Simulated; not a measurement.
# SiC (F-43m): V_Si-N_C, q = −1, part 2 of 2

Aim: the structure, spin and electronic states of V_Si-N_C in SiC (F-43m) with charge −1. The model is a cell of 54 host atoms with 1 site emptied and N put on another atom's site.

Plane-wave PAW DFT, r2SCAN; relaxation and single points of a defect supercell at fixed charge in a uniform background.

So far: Set-up; Relaxation, r2SCAN.

### 3. Single point on the relaxed structure

Level of this step: plane-wave PAW DFT, r2SCAN; single point of a charged defect supercell on the structure relaxed with r2SCAN; PAW set soft_1.

This run also reports how far each state near the gap is spread, and the spin density at the nuclei.

qm1_M2.point/input.yaml

```yaml
crystal:
  checkpoint: "../qm1_M2.relax.run"
  host: checkpoint
total_charge: -1
basis:
  ecutwfc: 500
  xc_grid: 2
hamiltonian:
  xc: r2scan
  pseudopotentials: { kind: paw, paw: { folder: soft_1 } }
kpoints:
  mp_grid: { grid: [2, 2, 2], shift: [0.5, 0.5, 0.5] }
magnetization:
  spin_polarized: true
  initial_magnetization: 2
  spin_locking: { lock_magnetization: hard }
scf:
  occupations: { method: fixed }
  max_iter: 60
output:
  forces: true
  eigenvalues: true
  charged_corrections:
    epsilon: 7.06
    static_epsilon: 10.43
    defect_position: [0.375, 0.541667, 0.708333]
  eigenstates: { localisation: true }
  populations: true
  efg: {}
  band_densities: [{ bands: [v1, v1] }, { bands: [c1, c1] }]
  write_density: true
  write_potential: true
  volumetric_format: npy
checkpoint:
  read: "../qm1_M2.relax.run"
  write: "../qm1_M2.point.run"
  compress: false
  write_wavefunctions: false
  write_every: 100000
```

On the command line:

```bash
$ dft run input.yaml --threads 4 --pin off --max-ram 7536MiB --backend cpu --events-out ev --progress --plain --runs-dir out
```

Numbers of over 12 decimals in the logs are rounded to 6 here.

Log:

```text
[...]
Warning: the atoms were moved onto the symmetric positions of the space group found under crystal.symmetry.tolerance 1.0e-5 (fractional; [...]
[...]
Warning: checkpoint.read: the run can stay near the saved state's solution: 44 site(s) moved relative to the saved geometry (max |Δs| = 5.321e-6 fractional); [...]
crystal.checkpoint: the structure is that of <dir>, a `relax` run, at its step 6: its result, under r2scan at a charge of -1 e; 53 atoms read, 0 with a starting moment; crystal.structure_sha256 for this input is
[...]
Crystal: 53 atoms, lattice volume = 558.142 Å³
Basis set: ecut = 500 eV, 14163 PW (Γ), exchange–correlation on 144×144×144 points (8 copies of the dense FFT grid, shifted against one another)
Bands: 161, of which v1, the nominal top of the filled ones, is band 107 counted from 1 (106 counted from 0)
Symmetry: 2 space group operations
[...]
k-points: 3 of 8 (time reversal used)
[...]
Starting moments: Σ|m| = 2 μB on 53 of 53 sites; this step starts from the density that it was given
[...]
SCF iter   1: F=—  HF=-23545.546803 eV  |F-HF|=—  |Δ(HF+E_count)|=         —  Δρ=1.44e-6 (↑1.32e-6 ↓1.44e-6)  dr2=2.97e-8  dr2_τ=2.91e-8  dr2_m=3.42e-9  M=2.000 μB ∫|m|=2.235 μB  β_m=1.20  ethr=1.45e-7  ⟨swp⟩=4.0  Hψ=6387  notcnv=0  defer=306
eigensolver tolerance schedule: the retry pair's looser diagonalisation over-reported the residual by 10481.07 of it (diagonalisation noise at 0.97 of the residual, at the tolerance the schedule requests for it); [...]
[...]
SCF iter   2: F=—  HF=-23545.546571 eV  |F-HF|=—  |Δ(HF+E_count)|=   2.32e-4  Δρ=7.86e-7 (↑7.46e-7 ↓7.86e-7)  dr2=1.21e-8  dr2_τ=1.68e-10  dr2_m=1.62e-10  M=2.000 μB ∫|m|=2.235 μB  β_m=1.20  ethr=1.39e-11  ⟨swp⟩=21.0  Hψ=10560  notcnv=0  κ⁻¹=1.0e0(r=1)
SCF iter   3: F=-23545.546571 eV  HF=-23545.546571 eV  |F-HF|=1.08e-9  |Δ(HF+E_count)|=   1.25e-9  Δρ=5.55e-7 (↑5.48e-7 ↓5.55e-7)  dr2=5.97e-9  dr2_τ=2.62e-11  dr2_m=6.86e-12  M=2.000 μB ∫|m|=2.235 μB  ethr=5.66e-12  ⟨swp⟩=6.0  Hψ=4637  notcnv=0
SCF 1 converged in 3 iterations: F = -23545.546571 eV  dr2 = 5.97e-9
[...]
this state was not tested for a lower state beside it, because the mixer in use, unlike msr1, does not test its closes by its own steps (another_mixer; see scf.mixing.algorithm and scf.lower_state_search)
SCF converged after 3 iterations
Magnetization: 2.0000 μB (108.0000 up, 106.0000 down)
Absolute magnetization: 2.2399 μB (∫|ρ↑−ρ↓|, with the PAW one-centre terms)
[...]
Per-site moments (μB) at R_I (Å): [(-5.749233704464007e-5, 0.777137), (0.00125415, 0.778865), (-0.000106524, 0.777236), [... 50 left out ...]
Free energy (F): -23545.546571 eV
[...]
Internal energy: -23545.546571 eV  (E = F + TS)
E sigma→0 (E₀):  -23545.546571 eV
Fermi energy:    9.665529 (↑ 9.554574, ↓ 9.665529) eV
[...]
--- Forces (eV/Å), atoms counted from 1 ---
  atom   1  Si     0.00345108     0.00087766    -0.00033108
  atom   2  C      0.00036996     0.00037259    -0.00000510
  [... 5 atoms left out ...]
  atom   8  C     -0.00143975     0.00054918    -0.00083624
  [... 9 atoms left out ...]
  atom  18  C     -0.00006616    -0.00121458    -0.00236661
  [... 6 atoms left out ...]
  atom  25  Si    -0.00140055    -0.00035865    -0.00140580
  [... 3 atoms left out ...]
  atom  29  Si    -0.00055941     0.00400955    -0.00055941
  atom  30  N     -0.00036376    -0.00169874    -0.00036376
  atom  31  Si     0.00422129     0.00126744    -0.00306423
  [... 2 atoms left out ...]
  atom  34  C     -0.00236661    -0.00121458    -0.00006616
  atom  35  C      0.00000551     0.00127771     0.00000551
  [... 10 atoms left out ...]
  atom  46  Si    -0.00140580    -0.00035865    -0.00140055
  [... 5 atoms left out ...]
  atom  52  Si    -0.00306423     0.00126744     0.00422129
  [... 1 atom left out ...]
  max |Σ_I F_I| component: 1.82e-3 eV/Å
--- PAW observables at the nuclei: V_zz in 10²¹ V/m², potentials from the cell's mean, atoms counted from 1 ---
  [... 14 lines on atoms farther from the defect left out ...]
  atom   8  C  V_zz =    +0.379206   η = 0.4634   by run symmetry: allowed
            electrostatic potential = -417.904914 V   contact ρ = 865.478555 e/Å³   contact ρ_s (e/Å³): all electrons +0.003452, valence +0.005178
  [... 18 lines on atoms farther from the defect left out ...]
  atom  18  C  V_zz =    +2.067461   η = 0.0482   by run symmetry: allowed
[...]
atom  25  Si V_zz =    +1.622738   η = 0.6404   by run symmetry: allowed
[...]
atom  29  Si V_zz =    +1.662434   η = 0.6590   by run symmetry: allowed
[...]
atom  30  N  V_zz =    -5.877540   η = 0.0047   by run symmetry: allowed
[...]
atom  31  Si V_zz =    -2.029041   η = 0.0688   by run symmetry: allowed
[...]
atom  34  C  V_zz =    +2.067461   η = 0.0482   by run symmetry: allowed
[...]
atom  35  C  V_zz =    +1.714257   η = 0.0781   by run symmetry: allowed
[...]
atom  46  Si V_zz =    +1.622738   η = 0.6404   by run symmetry: allowed
[...]
atom  52  Si V_zz =    -2.029041   η = 0.0688   by run symmetry: allowed
[...]
--- Charged-cell corrections in eV (Makov–Payne, q = -1.000 e, ε = 7.060 of the electrons, 10.430 with the ions) ---
[...]
E_corr1          = +0.357746  (monopole, q²α_M/2εL)
  F Makov-Payne    = n/a  (the rows are of the electrons' constant alone; dft place-levels tells what screens the charge)
[...]
--- Band table (eV; the first three rows and the last of 6) ---
[...]
[... further k-points left out ...]
--- Löwdin populations: 53 sites ---
  site symbol       q [e]    m [muB]
     0     Si      2.9585    -0.0000
     1      C      4.9779     0.0021
  [... 5 atoms left out ...]
     7      C      4.9776     0.0032
  [... 9 atoms left out ...]
    17      C      4.8514     0.6180
  [... 6 atoms left out ...]
    24     Si      2.8658    -0.0006
  [... 3 atoms left out ...]
    28     Si      2.8644    -0.0003
    29      N      5.9042     0.0221
    30     Si      2.9583    -0.0168
  [... 2 atoms left out ...]
    33      C      4.8514     0.6180
    34      C      4.8819     0.5459
  [... 10 atoms left out ...]
    45     Si      2.8658    -0.0006
  [... 5 atoms left out ...]
    51     Si      2.9583    -0.0168
  [... 1 atom left out ...]
  spilling = 0.010715 (of n_electrons = 214.000000)
--- Band densities, each state counted as filled ---
  window                                       electrons  max residual (eV)  cut levels
  bands: [v1, v1]                    1.000000 + 1.000000             6.3e-5           0
  bands: [c1, c1]                    1.000000 + 1.000000             7.4e-5           0
```

Elapsed: 54 s, on 4 threads of Arm Neoverse V2, shared host; peak memory 2.7 GiB.

The column dr2 measures how far the density is from self-consistency, as an energy; F and HF (Harris–Foulkes) agree once it is small.

States next to the filling edge at the first k-point, on the run's own zero (eigenstates.tsv). The participation number counts the atoms that a state is spread over, of 53; bands count from 0.

```
spin  band  energy (eV)  occupation  participation  largest share on  share
down   100        8.126        1.00           37.6               C16   0.05
down   101        8.290        1.00           35.7               C35   0.06
down   102        8.297        1.00           34.6               C35   0.06
down   103        8.726        1.00           34.6               C37   0.05
down   104        8.726        1.00           36.3               C14   0.05
down   105        9.614        1.00           10.4               C35   0.18
down   106       10.766        0.00            6.1               C35   0.35
down   107       11.190        0.00            5.1               C18   0.31
down   108       11.901        0.00           46.8               Si9   0.03
down   109       11.958        0.00           48.1              Si36   0.03
down   110       11.977        0.00           46.3               C35   0.04
  up   102        8.220        1.00           35.8                C4   0.05
  up   103        8.549        1.00           27.8               N30   0.10
  up   104        8.647        1.00           33.8               C37   0.05
  up   105        8.990        1.00           15.0               N30   0.17
  up   106        9.326        1.00            6.2               C35   0.35
  up   107        9.555        1.00            5.7               C18   0.28
  up   108       11.883        0.00           47.0               Si9   0.03
  up   109       11.918        0.00           47.4               Si9   0.03
  up   110       11.938        0.00           47.7              Si11   0.03
  up   111       12.681        0.00           46.0              Si48   0.04
  up   112       12.690        0.00           44.0              Si19   0.04
```

Under r2SCAN at the first k-point of a 2×2×2 shifted mesh, the highest filled state is spin down, spread over 10 of 53 atoms, and the lowest empty one, 1.15 eV above it, is spin down, spread over 6 of 53 atoms.

Valence electrons by atom (Löwdin), nearest atoms first, with the excess over far atoms of the same element, which can also hold differences between inequivalent host sites (the log counts sites from 0):

```csv
atom,distance from the centre (Å),electrons,excess
N30,1.16,5.904,-
Si25,2.34,2.866,-0.098
Si29,2.34,2.864,-0.099
Si46,2.34,2.866,-0.098
C35,2.50,4.882,-0.097
C18,2.51,4.851,-0.127
C34,2.52,4.851,-0.127
Si31,3.19,2.958,-0.005
```

The largest moments in the atoms' spheres: C34 0.33, C18 0.33, C35 0.29, C53 0.05, C32 0.05, C49 0.05 μB.

Isotropic hyperfine couplings from the contact spin densities (Fermi contact term with core polarisation, no dipolar part), the largest:

```csv
atom,isotope,distance from the centre (Å),contact spin density (e/Å³),A (MHz)
C18,13C,2.51,0.885,73.8
C34,13C,2.52,0.885,73.8
C35,13C,2.50,0.846,70.5
Si5,29Si,3.88,-0.219,14.4
Si21,29Si,3.88,-0.219,14.4
Si23,29Si,3.87,-0.193,12.7
C49,13C,4.95,0.151,12.6
C32,13C,4.96,0.150,12.5
C53,13C,4.95,0.150,12.5
Si17,29Si,3.20,-0.171,11.3
```

Spin density in the bc plane at fractional x = 0.375, through the centre, with atoms of Si and C and N within 0.45 Å of it.

Values in e/Å³, 13 rows by 16 columns, each cell a mean:
```
0.00 0.00 0.00 0.00 0.00 0.00 0.00 0.00 0.00 0.00 0.00 0.00 0.00 0.00 0.00 0.00
0.00 0.00 0.00 0.00 0.00 0.00 0.00 0.00 0.00 0.00 0.01 0.01 0.03 0.02 0.00 0.00
0.01 0.01 0.01 0.00 0.00 0.00 0.01 0.01 0.00 0.01 0.04 0.15 0.11 0.05 0.02 0.00
0.01 0.02 0.00 0.00 0.00 0.00 0.00 0.01 0.00 0.00 0.02 0.13 0.27 0.05 0.00 0.00
0.00 0.00 0.00 0.00 0.00 0.00 0.00 0.00 0.00 0.00 0.00 0.01 0.04 0.04 0.00 0.00
0.00 0.00 0.00 0.00 0.00 0.00 0.00 0.00 0.00 0.01 0.03 0.04 0.02 0.00 0.00 0.00
0.00 0.00 0.00 0.00 0.00 0.00 0.00 0.00 0.00 0.00 0.05 0.21 0.23 0.04 0.00 0.00
0.00 0.00 0.00 0.00 0.00 0.00 0.00 0.00 0.00 0.00 0.00 0.07 0.18 0.05 0.00 0.00
0.00 0.00 0.00 0.00 0.00 0.00 0.00 0.00 0.00 0.00 0.00 0.01 0.05 0.06 0.01 0.00
0.00 0.00 0.00 0.00 0.00 0.00 0.00 0.00 0.00 0.00 0.00 0.00 0.01 0.03 0.02 0.00
0.01 0.02 0.00 0.00 0.00 0.00 0.00 0.00 0.00 0.00 0.01 0.02 0.02 0.00 0.00 0.00
0.01 0.02 0.00 0.00 0.00 0.00 0.00 0.00 0.00 0.00 0.01 0.02 0.03 0.01 0.00 0.00
0.00 0.00 0.01 0.01 0.00 0.00 0.00 0.00 0.00 0.00 0.00 0.02 0.03 0.01 0.00 0.00
```
Columns run along b (9.2 Å), rows up along c (9.2 Å). Atoms in or near the plane, at fractional coordinates: Si at (0.00, 0.00), C at (0.08, 0.08), Si at (0.00, 0.33), C at (0.09, 0.42), Si at (0.00, 0.67), C at (0.08, 0.75), Si at (0.33, 0.99), C at (0.42, 0.08), Si at (0.33, 0.33), C at (0.42, 0.42), Si at (0.33, 0.67), N at (0.39, 0.76), Si at (0.67, 0.00), C at (0.75, 0.08) and more.

Valence density in the bc plane at fractional x = 0.375, through the centre, with atoms of Si and C and N within 0.45 Å of it. It is the smooth field of the valence electrons, not physical close to the nuclei.

Ten even steps from '_' (0.0 e/Å³) to '@' (2.5 e/Å³), each cell a mean:
```
__..............____............____..............__
......________........__________..........______....
::::::..______..::--::..________..::--::..________..
::==--::______..--++++--..________::--==--..______..
--++++==::..__..--##@@##::________..--++++--..____..
::++****==::....::++@@@@==..________::==**++--::....
::==++++++--::....--++**==..__________::==++==--....
..::------::::..__..::::::..____________..::::::..__
__..............____....____________________......__
......________..........________________________....
::::::..________..::::..__________________________..
::==--::________..--==--..__________......________..
--++++==::..____..--++++--..______..::----::..____..
::++****==::......--++**++--::....::==++++==::......
::==++++++--::....::==++++==--....::--++****==::....
..::------::::..__..::::--::::..__..::--====--::..__
__..............____............____..............__
......________..........________..........______....
::::::..________..::::..________..::::::..________..
::==--::________..--==--..______..::====::..______..
--++**==::..____..--++++--..____..::==**++::..____..
--++****==::......--++**++--......::==****++::......
::==++++++--::....--==++++==--....::--++++++--::....
..::--------::..__..::------::..__..::::----::::..__
```
Columns run along b (9.2 Å), rows up along c (9.2 Å). Atoms in or near the plane, at fractional coordinates: Si at (0.00, 0.00), C at (0.08, 0.08), Si at (0.00, 0.33), C at (0.09, 0.42), Si at (0.00, 0.67), C at (0.08, 0.75), Si at (0.33, 0.99), C at (0.42, 0.08), Si at (0.33, 0.33), C at (0.42, 0.42), Si at (0.33, 0.67), N at (0.39, 0.76), Si at (0.67, 0.00), C at (0.75, 0.08) and more.

Electrostatic potential energy in the bc plane at fractional x = 0.375, through the centre, with atoms of Si and C and N within 0.45 Å of it. With pseudopotentials it is smooth inside the atoms' cores, unlike the true potential.

Ten even steps from '_' (-32 eV) to '@' (15 eV), each cell a mean:
```
::..++%%%%%%++..::::::##%%%%##==..::..==%%%%%%**::::
..::++%%%%%%##==....::**%%@@%%##--....--##%%@@%%**::
**++##%%%%@@%%%%**==++##%%@@@@%%##**++**##%%@@@@%%##
##****%%%%@@@@%%##++++##%%@@@@@@@@%%**++**%%@@@@@@%%
##::..==%%%%%%%%##--..==%%@@@@@@@@@@**....**%%%%%%%%
##--____++##**++**==....**@@@@@@@@@@##::__::**##****
==**--..==**--..::==++==**@@@@@@@@@@@@##----**++::::
::==****####--..::::==##%%@@@@@@@@@@@@@@%%####++..::
::::**%%%%%%++::::..::**%%@@@@@@@@@@@@@@@@@@%%##::::
..::++%%@@@@%%++::..::**%%@@@@@@@@@@@@@@@@@@@@%%**--
++++##%%@@@@@@%%##++**##%%@@@@@@@@@@@@@@@@@@@@@@%%##
##****%%%%@@@@%%%%##++**%%@@@@@@@@@@%%%%@@@@@@@@@@%%
##::..==##%%%%%%%%**....++%%%%%%%%%%**==++%%%%%%%%%%
##--____++##****##**..__..**##****##**..__==####****
==++--..==**--::::++++::::++**::::--++--__::**++::::
::==****####--..::::++######**::..::::++++++**++..::
::::++%%%%%%++..::..::##%%%%%%==..::..==##%%%%##::::
..::++%%%%%%%%++::..::**%%@@%%##==::..==##%%@@%%**--
**++##%%@@@@%%%%##++++##%%@@@@%%%%**++**%%%%@@@@%%##
##****%%%%@@@@@@%%##**##%%@@@@@@%%%%****##%%@@@@@@%%
##::..==%%%%%%%%%%**..::**%%%%%%%%##==..::##%%%%%%%%
##--____++####**##**..__..**##****##==____--####****
==**--..==**==::--++++....++**--::==**==..--**==::::
::==########--..::::++##**##**::..::--**######==..::
```
Columns run along b (9.2 Å; values clipped at the 3rd and 97th percentile), rows up along c (9.2 Å). Atoms in or near the plane, at fractional coordinates: Si at (0.00, 0.00), C at (0.08, 0.08), Si at (0.00, 0.33), C at (0.09, 0.42), Si at (0.00, 0.67), C at (0.08, 0.75), Si at (0.33, 0.99), C at (0.42, 0.08), Si at (0.33, 0.33), C at (0.42, 0.42), Si at (0.33, 0.67), N at (0.39, 0.76), Si at (0.67, 0.00), C at (0.75, 0.08) and more.

From the caveats of place-levels on the r2SCAN run of this state at a 2×2×2 shifted mesh, each cut to its opening words:

- charge −1 (2 μB): it parts from the run at its places by a charge that spreads by about 1.4 Å along one vector (1.3 Å or more is wide), by its potential at epsilon 7.06, taken [...]
- charge −1 (2 μB): the far atoms show a dipole or second moment of the defect's charge, for which the correction takes or leaves out 0.215 eV: further moments aren't read, and [...]
- charge −1 (2 μB): flagged: stability check not made

### 4. Summary of results

| Property | Result |
| --- | --- |
| charge | −1 |
| total moment | 2.00 μB, locked in the input |
| energy gained in the first finished relaxation of this state as set up | 3.14 eV, from the randomly displaced start |
| largest displacement from the ideal sites | 0.22 Å |
| atoms nearest to the centre | N 1.16, Si 2.34, Si 2.34, Si 2.34, C 2.50, C 2.51, C 2.52 Å |
| correction by place-levels, image charge and alignment (r2SCAN) | 0.67 eV |
| highest filled state at the first k-point | spin down, spread over 10 of 53 atoms |
| lowest empty state at the first k-point | 1.15 eV above it, spin down, spread over 6 of 53 atoms |
| largest contact hyperfine coupling | 74 MHz (13C, C18) |

**Reading.** At charge −1 the cell relaxes by 3.14 eV from its start (a figure that depends in part on that start) in its first finished relaxation; after the last one (r2SCAN) atoms stand up to 0.22 Å from the ideal sites; at the first k-point the highest filled state is spread over 10 of 53 atoms and the lowest empty one lies 1.15 eV above it. place-levels (r2SCAN) holds charge −1 at 2 μB (lowest) and 0 μB (0.38 eV over the lowest), and puts (0/−1) at 1.25 eV and (−1/−2) at 1.83 eV (with band filling) (no change of the lowest state) above the valence top, with a gap of 1.71 eV. The energy fell by 3.143 eV from the randomly displaced start; against the sites as typed, N30 ends farthest off, by 0.22 Å, once the mean shift is taken out. Against a neutral run at the same places, place-levels reads the difference in charge as wide (1.42 Å where it is widest against the cell, wide from 1.31 Å); the carrier so read can be that of either run. Keep in mind: r2SCAN makes the gap too small and tends to spread out bound carriers.

[Logs are printed without paths, hosts, clocks, repeated set-up lines and the standing remarks that a program may print on its own settings, such as how far it seeks lower states.]

[Hosts, paths, dates, database ids (printed as entryN), source tags and the programs' standing remarks are cut or masked in the printed files.]

[A defect's name tells the site on which it was built; relaxed atoms can leave that site.]

[For some hosts the program warned that the k-mesh of the response run may be too coarse for force constants and the static dielectric constant; such warnings are not shown here.]
